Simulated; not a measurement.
# V_N (site 2) in Si3N4 (P6_3/m), charge +2

Aim: the structure, spin and electronic states of V_N (site 2) in Si3N4 (P6_3/m) with charge +2. The model is a cell of 126 host atoms with 1 N taken out.

Program: an electronic-structure code. Level of theory: plane-wave PAW DFT, PBEsol; relaxation and single points of a defect supercell at fixed charge in a uniform background. Results are calculated unless marked as measured.

## (1) The structure

The cell holds 125 atoms: 54 Si and 71 N. Its edges and angles: a = 13.206 Å, b = 13.206 Å, c = 8.731 Å, α = 90.0°, β = 90.0°, γ = 120.0°. It derives from Si3N4 (space group P6_3/m). Nearest the centre at fractional (0.333, 0.333, 0.583): Si52 at 1.73 Å, Si56 at 1.73 Å, Si44 at 1.73 Å, N75 at 2.78 Å, N66 at 2.78 Å, N82 at 2.78 Å, N78 at 2.85 Å, N120 at 2.85 Å. The cell carries charge +2.

Screening for the image-charge correction: ε∞ = (4.29, 4.29, 4.37), ε0 = (8.29, 8.29, 8.25), from a response run on this crystal (DFPT, PBEsol) at that run's own cell.

The cell's shortest repeat is 8.7 Å.

Spin is on, and the cell's moment is fixed at 1 μB.

## (2) Geometry, PBEsol

Each atom starts 0.05 Å or so off its site in a random direction: a symmetric start keeps its symmetry, and would miss off-centre moves and Jahn–Teller distortions. Forces are taken at one point at (¼, ¼, ¼). The cell holds 2 electrons fewer than the neutral one, with a uniform background that keeps it neutral on the whole. The electron count is odd, so at least one spin is unpaired; this run locks the moment at 1 μB.

qp2_M1.relax/input.yaml reads:

```yaml
crystal:
  lattice:
    - [11.43668588, 6.60297367, 0.0]
    - [-11.43668588, 6.60297367, 0.0]
    - [0.0, 0.0, 2.91025578]
  atoms:
    - { symbol: Si, position: [0.01950046, 0.80655545, 0.75] }
    - { symbol: Si, position: [0.3528338, 0.47322211, 0.75] }
    - { symbol: Si, position: [0.68616713, 0.13988878, 0.75] }
    - { symbol: Si, position: [0.21294502, 0.01950046, 0.25] }
    - { symbol: Si, position: [0.54627835, 0.68616713, 0.25] }
    - { symbol: Si, position: [0.87961168, 0.3528338, 0.25] }
    - { symbol: Si, position: [0.13988878, 0.45372165, 0.25] }
    - { symbol: Si, position: [0.47322211, 0.12038832, 0.25] }
    - { symbol: Si, position: [0.80655545, 0.78705498, 0.25] }
    - { symbol: Si, position: [0.19344455, 0.21294502, 0.75] }
    - { symbol: Si, position: [0.52677789, 0.87961168, 0.75] }
    - { symbol: Si, position: [0.86011122, 0.54627835, 0.75] }
    - { symbol: Si, position: [0.12038832, 0.6471662, 0.75] }
    - { symbol: Si, position: [0.45372165, 0.31383287, 0.75] }
    - { symbol: Si, position: [0.78705498, 0.98049954, 0.75] }
    - { symbol: Si, position: [0.31383287, 0.86011122, 0.25] }
    - { symbol: Si, position: [0.6471662, 0.52677789, 0.25] }
    - { symbol: Si, position: [0.98049954, 0.19344455, 0.25] }
    - { symbol: "N", position: [0.0, 0.66666667, 0.75] }
    - { symbol: "N", position: [0.33333333, 0.33333333, 0.75] }
    - { symbol: "N", position: [0.66666667, 0.0, 0.75] }
    - { symbol: "N", position: [0.0, 0.33333333, 0.25] }
    - { symbol: "N", position: [0.33333333, 0.0, 0.25] }
    - { symbol: "N", position: [0.66666667, 0.66666667, 0.25] }
    - { symbol: "N", position: [0.21345843, 0.45653274, 0.75] }
    - { symbol: "N", position: [0.54679176, 0.12319941, 0.75] }
    - { symbol: "N", position: [0.8801251, 0.78986608, 0.75] }
    - { symbol: "N", position: [0.09025902, 0.8801251, 0.25] }
    - { symbol: "N", position: [0.42359235, 0.54679176, 0.25] }
    - { symbol: "N", position: [0.75692569, 0.21345843, 0.25] }
    - { symbol: "N", position: [0.12319941, 0.57640765, 0.25] }
    - { symbol: "N", position: [0.45653274, 0.24307431, 0.25] }
    - { symbol: "N", position: [0.78986608, 0.90974098, 0.25] }
    - { symbol: "N", position: [0.21013392, 0.09025902, 0.75] }
    - { symbol: "N", position: [0.54346726, 0.75692569, 0.75] }
    - { symbol: "N", position: [0.87680059, 0.42359235, 0.75] }
    - { symbol: "N", position: [0.1198749, 0.21013392, 0.25] }
    - { symbol: "N", position: [0.45320824, 0.87680059, 0.25] }
    - { symbol: "N", position: [0.78654157, 0.54346726, 0.25] }
    - { symbol: "N", position: [0.24307431, 0.78654157, 0.75] }
    - { symbol: "N", position: [0.57640765, 0.45320824, 0.75] }
    - { symbol: "N", position: [0.90974098, 0.1198749, 0.75] }
  supercell: [1, 1, 3]
  defects: [{ vacancy: 61 }]
total_charge: 2
basis:
  ecutwfc: 420
  xc_grid: 2
hamiltonian:
  xc: pbesol
  pseudopotentials: { kind: paw, paw: { folder: soft_1 }, xc_functional: pbe }
kpoints:
  mp_grid: { grid: [1, 1, 1], shift: [0.25, 0.25, 0.25] }
magnetization:
  spin_polarized: true
  initial_magnetization: 1
  spin_locking: { lock_magnetization: hard }
scf:
  occupations: { method: fixed }
  max_iter: 100
output:
  forces: true
  charged_corrections: { epsilon: [4.29, 4.29, 4.37], static_epsilon: [8.29, 8.29, 8.25] }
relax:
  f_tol: 0.02
  max_steps: 80
  random_displacement: { amplitude: 0.05, seed: 9979 }
checkpoint:
  write: "../qp2_M1.relax.run"
  compress: false
  write_wavefunctions: true
  write_every: 100000
```

Launch:

```bash
$ dft run input.yaml --threads 8 --pin off --max-ram 22609MiB --backend cpu --events-out ev --progress --plain --runs-dir out
```

Numbers of over 12 decimals in the logs are rounded to 6 here.

The log of the run:

```text
[... repeated set-up lines and file paths are left out, and long positions are rounded to six places ...]
Engine: dft, aarch64-unknown-linux-gnu
Pseudopotentials: kind: paw
Pseudopotential: Si, paw, valence charge 4, recommended cutoff 420 eV (normal), soft_1/Si.paw
Pseudopotential: N, paw, valence charge 5, recommended cutoff 420 eV (normal), soft_1/N.paw
Functional definition: PBEsol
  exchange = pbesol_x
  correlation = pbesol_c
Crystal: 125 atoms, lattice volume = 1318.628 Å³
Basis set: ecut = 420 eV, 25805 PW (Γ), exchange–correlation on 180×180×120 points (8 copies of the dense FFT grid, shifted against one another)
Bands: 410, of which v1, the nominal top of the filled ones, is band 285 counted from 1 (284 counted from 0)
Symmetry: 1 space group operations
k-points: 1
Non-local potential: Si, projectors of the file, l = 0: 2, l = 1: 2, l = 2: 1
Non-local potential: N, projectors of the file, l = 0: 2, l = 1: 2, l = 2: 1
PAW form: soft (Blöchl's): semilocal exchange-correlation on the pseudo side does not see the compensation charge
PAW frozen core: Si, regenerated for the run's functional, and the local potential with it (the file was generated under x = pbe(κ = 0.804, μ = 0.219515), c = pbe(β = 0.066725))
PAW frozen core: N, regenerated for the run's functional, and the local potential with it (the file was generated under x = pbe(κ = 0.804, μ = 0.219515), c = pbe(β = 0.066725))
PAW one-centre angular grid: Si, 110 points (default); XC on 64 Gauss nodes
PAW one-centre angular grid: N, 110 points (default); XC on 64 Gauss nodes
Initial density: superposition of atomic densities (chi_scale 0.1, normalization cell, long waves kept (reshape's long-wave potential 0.18 eV rms))
Starting moments: Σ|m| = 1 μB on 125 of 125 sites
Initial wavefunctions: pseudopotential atomic-orbital guess
Functional: x = pbesol(κ = 0.804, μ = 0.123457), c = pbesol(β = 0.046)
SCF iter   1: F=—  HF=-60693.730299 eV  |F-HF|=—  |Δ(HF+E_count)|=         —  Δρ=7.56e-2 (↑7.52e-2 ↓7.56e-2)  dr2=3.23e2  dr2_m=7.42e-2  M=1.000 μB ∫|m|=1.024 μB  β_m=0.30  ethr=3.10e-3  ⟨swp⟩=6.0  Hψ=3256  notcnv=0  defer=246
preconditioner: auto → Resta (q_TF=auto, 2.372 Å⁻¹)  ε∞=3.5  [insulator: Δε(μ)=0.729 eV  Ē_g=15.288 eV  n_scr=282 (ndim 8)  ℏωp=24.4 eV  f_vac=0.009  ε∞_Penn≈3.5]
spin=Collinear: Resta preconditioning applied to the charge; magnetization (m = ρ↑ − ρ↓) channel mixes plain (no charge-response kernel on spin).
SCF iter   2: F=—  HF=-60616.603251 eV  |F-HF|=—  |Δ(HF+E_count)|=    7.71e1  Δρ=3.79e-2 (↑3.79e-2 ↓3.79e-2)  dr2=7.75e1  dr2_m=1.39e-1  M=1.000 μB ∫|m|=1.035 μB  β_m=0.43  ethr=3.10e-3  ⟨swp⟩=3.0  Hψ=1417  notcnv=0  defer=246
SCF iter   3: F=—  HF=-60595.536643 eV  |F-HF|=—  |Δ(HF+E_count)|=    2.11e1  Δρ=1.64e-2 (↑1.48e-2 ↓1.64e-2)  dr2=8.54e0  dr2_m=8.58e-2  M=1.000 μB ∫|m|=1.101 μB  β_m=0.55  ethr=3.10e-3  ⟨swp⟩=3.0  Hψ=1157  notcnv=0  defer=246
SCF iter   4: F=—  HF=-60594.437609 eV  |F-HF|=—  |Δ(HF+E_count)|=    1.10e0  Δρ=1.02e-2 (↑6.99e-3 ↓1.02e-2)  dr2=3.95e0  dr2_m=1.08e-1  M=1.000 μB ∫|m|=1.116 μB  β_m=0.56  ethr=1.50e-3  ⟨swp⟩=2.5  Hψ=1267  notcnv=0  defer=246
SCF iter   5: F=—  HF=-60594.056102 eV  |F-HF|=—  |Δ(HF+E_count)|=   3.82e-1  Δρ=4.36e-3 (↑1.47e-3 ↓4.36e-3)  dr2=5.98e-1  dr2_m=4.54e-2  M=1.000 μB ∫|m|=1.122 μB  β_m=0.55  ethr=6.94e-4  ⟨swp⟩=2.5  Hψ=915  notcnv=0  defer=247
SCF iter   6: F=—  HF=-60594.035201 eV  |F-HF|=—  |Δ(HF+E_count)|=   2.09e-2  Δρ=1.76e-3 (↑1.15e-3 ↓1.76e-3)  dr2=1.45e-1  dr2_m=4.03e-3  M=1.000 μB ∫|m|=1.080 μB  β_m=0.52  ethr=1.05e-4  ⟨swp⟩=2.5  Hψ=1146  notcnv=0  defer=247
SCF iter   7: F=—  HF=-60594.035056 eV  |F-HF|=—  |Δ(HF+E_count)|=   1.45e-4  Δρ=9.72e-4 (↑5.96e-4 ↓9.72e-4)  dr2=4.20e-2  dr2_m=1.95e-3  M=1.000 μB ∫|m|=1.080 μB  β_m=0.58  ethr=2.56e-5  ⟨swp⟩=2.0  Hψ=1019  notcnv=0  defer=247
SCF iter   8: F=—  HF=-60594.044050 eV  |F-HF|=—  |Δ(HF+E_count)|=   8.99e-3  Δρ=7.20e-4 (↑3.25e-4 ↓7.20e-4)  dr2=2.38e-2  dr2_m=9.96e-4  M=1.000 μB ∫|m|=1.083 μB  β_m=0.54  ethr=7.39e-6  ⟨swp⟩=2.0  Hψ=1015  notcnv=0  defer=247
SCF iter   9: F=—  HF=-60594.048054 eV  |F-HF|=—  |Δ(HF+E_count)|=   4.00e-3  Δρ=2.24e-4 (↑1.42e-4 ↓2.24e-4)  dr2=2.77e-3  dr2_m=6.44e-5  M=1.000 μB ∫|m|=1.084 μB  β_m=0.54  ethr=4.19e-6  ⟨swp⟩=3.0  Hψ=1071  notcnv=0  defer=247
SCF iter  10: F=—  HF=-60594.049024 eV  |F-HF|=—  |Δ(HF+E_count)|=   9.70e-4  Δρ=1.19e-4 (↑6.91e-5 ↓1.19e-4)  dr2=7.48e-4  dr2_m=2.91e-5  M=1.000 μB ∫|m|=1.086 μB  β_m=0.61  ethr=4.88e-7  ⟨swp⟩=2.5  Hψ=1202  notcnv=0  defer=246
SCF iter  11: F=—  HF=-60594.049785 eV  |F-HF|=—  |Δ(HF+E_count)|=   7.62e-4  Δρ=6.87e-5 (↑3.60e-5 ↓6.87e-5)  dr2=1.90e-4  dr2_m=8.64e-6  M=1.000 μB ∫|m|=1.086 μB  β_m=0.62  ethr=1.31e-7  ⟨swp⟩=2.0  Hψ=912  notcnv=0  defer=246
SCF iter  12: F=—  HF=-60594.049964 eV  |F-HF|=—  |Δ(HF+E_count)|=   1.79e-4  Δρ=3.19e-5 (↑2.04e-5 ↓3.19e-5)  dr2=4.68e-5  dr2_m=1.52e-6  M=1.000 μB ∫|m|=1.086 μB  β_m=0.59  ethr=3.34e-8  ⟨swp⟩=2.0  Hψ=987  notcnv=0  defer=246
SCF iter  13: F=—  HF=-60594.049995 eV  |F-HF|=—  |Δ(HF+E_count)|=   3.10e-5  Δρ=2.06e-5 (↑8.94e-6 ↓2.06e-5)  dr2=1.33e-5  dr2_m=9.26e-7  M=1.000 μB ∫|m|=1.086 μB  β_m=0.59  ethr=8.23e-9  ⟨swp⟩=2.0  Hψ=1019  notcnv=0  defer=246
SCF iter  14: F=—  HF=-60594.049998 eV  |F-HF|=—  |Δ(HF+E_count)|=   3.36e-6  Δρ=1.46e-5 (↑5.72e-6 ↓1.46e-5)  dr2=9.05e-6  dr2_m=4.26e-7  M=1.000 μB ∫|m|=1.086 μB  β_m=0.54  ethr=1.76e-9  ⟨swp⟩=3.0  Hψ=1853  notcnv=0
SCF iter  15: F=-60594.049999 eV  HF=-60594.050000 eV  |F-HF|=8.06e-8  |Δ(HF+E_count)|=   1.18e-6  Δρ=5.09e-6 (↑3.32e-6 ↓5.09e-6)  dr2=9.54e-7  dr2_m=4.21e-8  M=1.000 μB ∫|m|=1.086 μB  ethr=1.59e-9  ⟨swp⟩=3.0  Hψ=1736  notcnv=0
SCF 1 converged in 15 iterations: F = -60594.049999 eV  dr2 = 9.54e-7
  greatest PAW one-centre occupation: 0.796 electrons in one spin orbital (limit 2), on the N atom at site 77 (counted from 0), in its partial waves of l = 0
relax step   1: F+E_penalty+E_count = -60594.04999947 eV  Δ(F+E_penalty+E_count) = +0.000e0 eV  max|allowed force component| = 4.054e0 eV/Å  Δτ_max = 0.0000 Å  (15 SCF iters, dr2 threshold 1.00e-5 eV, accepted)
[... the SCF cycles and remarks between the steps are left out from here to the last step ...]
relax step   2: F+E_penalty+E_count = -60596.98734199 eV  Δ(F+E_penalty+E_count) = -2.937e0 eV  max|allowed force component| = 2.291e0 eV/Å  Δτ_max = 0.0648 Å  (9 SCF iters, dr2 threshold 1.00e-4 eV, accepted)
relax step   3: F+E_penalty+E_count = -60598.58377069 eV  Δ(F+E_penalty+E_count) = -1.596e0 eV  max|allowed force component| = 1.278e-1 eV/Å  Δτ_max = 0.0500 Å  (9 SCF iters, dr2 threshold 1.00e-4 eV, accepted)
relax step   4: F+E_penalty+E_count = -60598.59209955 eV  Δ(F+E_penalty+E_count) = -8.329e-3 eV  max|allowed force component| = 4.584e-2 eV/Å  Δτ_max = 0.0140 Å  (10 SCF iters, dr2 threshold 1.02e-6 eV, accepted)
relax step   5: F+E_penalty+E_count = -60598.59358468 eV  Δ(F+E_penalty+E_count) = -1.485e-3 eV  max|allowed force component| = 2.520e-2 eV/Å  Δτ_max = 0.0074 Å  (9 SCF iters, accepted)
SCF iter   1: F=—  HF=-60598.594332 eV  |F-HF|=—  |Δ(HF+E_count)|=         —  Δρ=9.07e-5 (↑7.96e-5 ↓9.07e-5)  dr2=3.36e-4  dr2_m=6.18e-6  M=1.000 μB ∫|m|=1.080 μB  β_m=0.30  ethr=2.50e-6  ⟨swp⟩=5.5  Hψ=1569  notcnv=0  defer=247
SCF iter   2: F=—  HF=-60598.594266 eV  |F-HF|=—  |Δ(HF+E_count)|=   6.54e-5  Δρ=5.79e-5 (↑5.78e-5 ↓5.79e-5)  dr2=1.66e-4  dr2_m=2.76e-7  M=1.000 μB ∫|m|=1.080 μB  β_m=0.50  ethr=5.91e-8  ⟨swp⟩=1.0  Hψ=836  notcnv=0  defer=240
SCF iter   3: F=—  HF=-60598.594238 eV  |F-HF|=—  |Δ(HF+E_count)|=   2.80e-5  Δρ=8.68e-5 (↑2.74e-5 ↓8.68e-5)  dr2=3.02e-4  dr2_m=1.87e-5  M=1.000 μB ∫|m|=1.080 μB  β_m=0.46  ethr=2.91e-8  ⟨swp⟩=2.0  Hψ=911  notcnv=0  defer=238
SCF iter   4: F=—  HF=-60598.594240 eV  |F-HF|=—  |Δ(HF+E_count)|=   1.93e-6  Δρ=1.32e-5 (↑9.40e-6 ↓1.32e-5)  dr2=6.38e-6  dr2_m=1.79e-7  M=1.000 μB ∫|m|=1.080 μB  β_m=0.46  ethr=2.91e-8  ⟨swp⟩=2.0  Hψ=876  notcnv=0  defer=238
SCF iter   5: F=—  HF=-60598.593757 eV  |F-HF|=—  |Δ(HF+E_count)|=   4.84e-4  Δρ=6.34e-6 (↑4.93e-6 ↓6.34e-6)  dr2=1.75e-6  dr2_m=4.74e-8  M=1.000 μB ∫|m|=1.080 μB  β_m=0.51  ethr=1.12e-9  ⟨swp⟩=2.5  Hψ=1194  notcnv=0  defer=238
SCF iter   6: F=—  HF=-60598.593757 eV  |F-HF|=—  |Δ(HF+E_count)|=   4.50e-8  Δρ=2.90e-6 (↑2.39e-6 ↓2.90e-6)  dr2=4.02e-7  dr2_m=8.05e-9  M=1.000 μB ∫|m|=1.080 μB  β_m=0.54  ethr=3.07e-10  ⟨swp⟩=2.5  Hψ=867  notcnv=0  defer=238
SCF iter   7: F=—  HF=-60598.593757 eV  |F-HF|=—  |Δ(HF+E_count)|=   1.39e-8  Δρ=1.67e-6 (↑9.09e-7 ↓1.67e-6)  dr2=1.18e-7  dr2_m=4.09e-9  M=1.000 μB ∫|m|=1.080 μB  β_m=0.49  ethr=7.07e-11  ⟨swp⟩=2.5  Hψ=1097  notcnv=0  defer=238
SCF iter   8: F=-60598.593757 eV  HF=-60598.593757 eV  |F-HF|=3.32e-9  |Δ(HF+E_count)|=   1.57e-9  Δρ=4.44e-7 (↑4.08e-7 ↓4.44e-7)  dr2=1.11e-8  dr2_m=1.39e-10  M=1.000 μB ∫|m|=1.080 μB  ethr=1.76e-11  ⟨swp⟩=3.0  Hψ=1879  notcnv=0
SCF 6 converged in 8 iterations: F = -60598.593757 eV  dr2 = 1.11e-8
relax step   6: F+E_penalty+E_count = -60598.59375658 eV  Δ(F+E_penalty+E_count) = -1.719e-4 eV  max|allowed force component| = 1.112e-2 eV/Å  Δτ_max = 0.0042 Å  (8 SCF iters, accepted)
NSCF: frozen V_eff on 1 k-points
the band table was solved once a step of the walk had ended and its energy, with any forces and stress, was formed, with the checks that follow a solve (4334 applications of the Hamiltonian). They found nothing against the state; [...]
SCF converged after 8 iterations
Stability checked in part: among states of this total moment the steps that led to this state did not find it unstable. No probe was made; neither looks for a lower state of another moment (fixed_total_moment; see scf.lower_state_search)
Magnetization: 1.0000 μB (285.0000 up, 284.0000 down)
Absolute magnetization: 1.0817 μB (∫|ρ↑−ρ↓|, with the PAW one-centre terms)
Spin contamination: 0.0004 ħ² per cell (⟨S²⟩ above its minimum at these occupations)
Per-site moments (μB) at R_I (Å): [(-0.000125099, 0.717155), (-1.2628665632520773e-5, 0.714693), (-0.000107148, 0.716783), [... 122 left out ...]
Free energy (F): -60598.593757 eV
Harris-Foulkes:  -60598.593757 eV  (|F-HF|=3.32e-9)
Internal energy: -60598.593757 eV  (E = F + TS)
E sigma→0 (E₀):  -60598.593757 eV
Fermi energy:    7.780383 (↑ 7.767872, ↓ 7.780383) eV
--- Per-component energies (eV) ---
  E_band       = 430.929182
  E_kinetic    = 11768.563652
  E_local      = -18161.825016  (includes V_loc(G=0)·N_el)
  E_nonlocal   = 3630.175218
  E_hartree    = 6394.087073
  E_xc         = -7287.639208
  E_vxc        = -8021.141374  (∫ρ·V_xc dr)
  E_paw        = -35667.355550  (= ΣΔE_a)
  E_vpaw       = -1573.080748  (= ΣTr[D̂ρ^β])
  E_aug_tail   = 0.063530  (compensation charges beyond the density's cutoff)
  E_ewald      = -21278.362748
  E_core_change = 3.699294  (= ΣΔE_core)
  E_smearing   = -0.000000  (= −TS)
  E_closure    = -0.000000  (closes the sum)
  E_deformation_potential = 32.389886  (in the stress; not in F)
  Σ components = -60598.593757   (vs F -60598.593757, Δ=0.00e0)
--- Forces (eV/Å), atoms counted from 1 ---
  atom   1  Si    -0.00043596    -0.00306126    -0.00124445
  atom   2  Si    -0.00411199    -0.00249801    -0.00221898
  [... 41 atoms left out ...]
  atom  44  Si    -0.01112451    -0.00175176     0.00015325
  [... 7 atoms left out ...]
  atom  52  Si     0.00330480     0.00230222     0.00156074
  [... 3 atoms left out ...]
  atom  56  Si     0.00861872    -0.00950734     0.00029034
  [... 9 atoms left out ...]
  atom  66  N      0.00557829     0.00445709    -0.00013643
  [... 3 atoms left out ...]
  atom  70  N      0.00303772    -0.00411762     0.00103914
  [... 4 atoms left out ...]
  atom  75  N      0.00024632    -0.00240015     0.00009512
  [... 2 atoms left out ...]
  atom  78  N      0.00007843     0.00147118    -0.00103934
  [... 3 atoms left out ...]
  atom  82  N     -0.00455506    -0.00201695    -0.00045084
  [... 29 atoms left out ...]
  atom 112  N      0.00320810    -0.00373335    -0.00162950
  [... 7 atoms left out ...]
  atom 120  N      0.00132696     0.00262317    -0.00050084
  [... 5 atoms left out ...]
  max |Σ_I F_I| component: 1.17e-5 eV/Å
--- Charged-cell corrections in eV (Makov–Payne, q = +2.000 e, ε = [8.290, 8.290, 8.250]) ---
  F (periodic)     = -60598.593757  (uncorrected; the corrections below are reported, never added to it)
  E_corr1          = +0.873158  (monopole, q²α_M/2ε̄L, of the cell on which ε is isotropic)
  F Makov-Payne    = -60597.720599  (F + E_corr1; no measured alignment; for a localised charge, not one spread in a band: unchecked)
  no potential alignment in this run, which stands beside a crystal: run the host's input off dft write-host-input, and read the two finished runs by dft place-levels (neither reads a slab, a wire or a sheet, whose cell leaves a vacuum)
--- Band table (eV) ---
  k-point 0 ↑: bands = ["-9.8744", "-9.7159", "-9.6902", "-9.2432", [... 402 left out ...] "17.0389", "17.0603", "17.0956", "17.1023"]
  k-point 0 ↓: bands = ["-9.8630", "-9.7050", "-9.6762", "-9.2316", [... 402 left out ...] "17.0446", "17.0661", "17.1014", "17.1080"]
--- Relaxed structure (6 steps of the walk, 6 accepted, 0 SCFs on fresh bases) ---
  F+E_penalty+E_count = -60598.59375658 eV   max|allowed force component| = 1.112e-2 eV/Å
  atoms:
    - { symbol: Si, position: [0.019374, 0.807087, 0.249856] }
    - { symbol: Si, position: [0.352105, 0.473041, 0.249151] }
    [... 41 atoms left out ...]
    - { symbol: Si, position: [0.353207, 0.472210, 0.582959] }
    [... 7 atoms left out ...]
    - { symbol: Si, position: [0.194502, 0.214536, 0.582770] }
    [... 3 atoms left out ...]
    - { symbol: Si, position: [0.452287, 0.313665, 0.582833] }
    [... 9 atoms left out ...]
    - { symbol: N, position: [0.214056, 0.453991, 0.582983] }
    [... 3 atoms left out ...]
    - { symbol: N, position: [0.423703, 0.543837, 0.416965] }
    [... 4 atoms left out ...]
    - { symbol: N, position: [0.212751, 0.093681, 0.582710] }
    [... 2 atoms left out ...]
    - { symbol: N, position: [0.123089, 0.213662, 0.416797] }
    [... 3 atoms left out ...]
    - { symbol: N, position: [0.573320, 0.452722, 0.582826] }
    [... 29 atoms left out ...]
    - { symbol: N, position: [0.423672, 0.543872, 0.748929] }
    [... 7 atoms left out ...]
    - { symbol: N, position: [0.123093, 0.213623, 0.748797] }
    [... 5 atoms left out ...]
```

Run time: 4.1 min. Hardware: 8 threads of Arm Neoverse V2, shared host; peak memory 5.5 GiB; 31 min of CPU time.

The steps of the relaxation:

```
step  energy less that of the first step (eV)  largest force component (eV/Å)
   1                                   0.0000                          4.0539
   2                                  -2.9373                          2.2914
   3                                  -4.5338                          0.1278
   4                                  -4.5421                          0.0458
   5                                  -4.5436                          0.0252
   6                                  -4.5438                          0.0111
```

The atoms that moved most (Å, from the sites as typed, ahead of the random displacement, the mean shift of all atoms taken out):

```
atom      dx      dy      dz  length
 N20   0.000   0.001   0.050   0.050
N103   0.000   0.001  -0.050   0.050
 N78  -0.002   0.043   0.005   0.044
N120  -0.001   0.043  -0.006   0.043
N115  -0.036  -0.022  -0.006   0.043
 N73  -0.036  -0.022   0.006   0.043
 N70   0.037  -0.020   0.007   0.042
N112   0.036  -0.020  -0.005   0.042
```

The largest force component ends at 0.0111 eV/Å, within the tolerance of 0.02 eV/Å. The energy fell by 4.54 eV, counted from the randomly displaced start.

The atoms nearest to the centre after the run:

```
atom  distance (Å)
Si56         1.716
Si52         1.716
Si44         1.718
 N75         2.741
 N66         2.744
 N82         2.745
N115         2.811
N120         2.812
N112         2.815
 N73         2.816
 N78         2.816
 N70         2.819
N103         2.856
 N20         2.864
```

(Continued in part 2 of 2.)

[Logs are printed without paths, hosts, clocks, repeated set-up lines and the standing remarks that a program may print on its own settings, such as how far it seeks lower states.]

[Hosts, paths, dates, database ids (printed as entryN), source tags and the programs' standing remarks are cut or masked in the printed files.]

[A defect's name tells the site on which it was built; relaxed atoms can leave that site.]

[For some hosts the program warned that the k-mesh of the response run may be too coarse for force constants and the static dielectric constant; such warnings are not shown here.]
